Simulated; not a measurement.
AlTlTe2 (model structure), space group I-4m2: Im ε against photon energy.

Method: DFT, PBE, plane waves, norm-conserving files, scalar-relativistic, independent-particle optical response without local fields. Run with response mesh 12×12×12, line width 0.2 eV, cutoff 1120 eV, fixed occupations, geometry relaxed. Excitons and phonon-assisted transitions are missing, and so are local fields; PBE gaps are as a rule too small, which pulls the onset down and ε∞ up, while the missing spin-orbit coupling works the other way with such heavy atoms.

Table of Im ε by photon energy; read off at these points:

```
photon energy (eV)  E ∥ x or y   E ∥ z
               0.0           0       0
               1.0       0.626  0.0267
               2.0        5.07    7.17
               3.0        15.2    14.4
               3.3        17.2    20.7
               3.6        17.4    19.3
               4.0        13.7    14.5
               5.0        8.33    8.47
               6.0        4.10    4.92
               7.0        4.25    3.96
               8.0        2.64    2.53
               9.0        1.88    1.15
              10.0        1.04    1.01
              11.0       0.653   0.710
              12.0       0.577   0.603
              13.0       0.767   0.699
              14.0       0.700   0.635
              15.0       0.570   0.567
              16.0       0.391   0.404
              17.0       0.269   0.270
              18.0       0.213   0.211
              19.0       0.178   0.154
              20.0       0.182   0.161
              21.0       0.177   0.165
              22.0       0.171   0.153
```

Describe the result.

The Im ε (E ∥ x or y) has its highest peak at 3.6 eV. It passes 3 % of its top at 1 eV. Light drives vertical transitions, so the absorption sets in only above the least direct gap, 0.96 eV, apart from the broadening.

Cost of the run (SCF and optical response, PBE, AlTlTe2, 4 atoms, k-mesh 8×8×8, cutoff 1120 eV, dense mesh 12×12×12): 16 min of wall time on 4 threads of Arm Neoverse V2, shared host.

[Logs are printed without paths, hosts, clocks, repeated set-up lines and the standing remarks that a program may print on its own settings, such as how far it seeks lower states.]

[Hosts, paths, dates, database ids (printed as entryN), source tags and the programs' standing remarks are cut or masked in the printed files.]
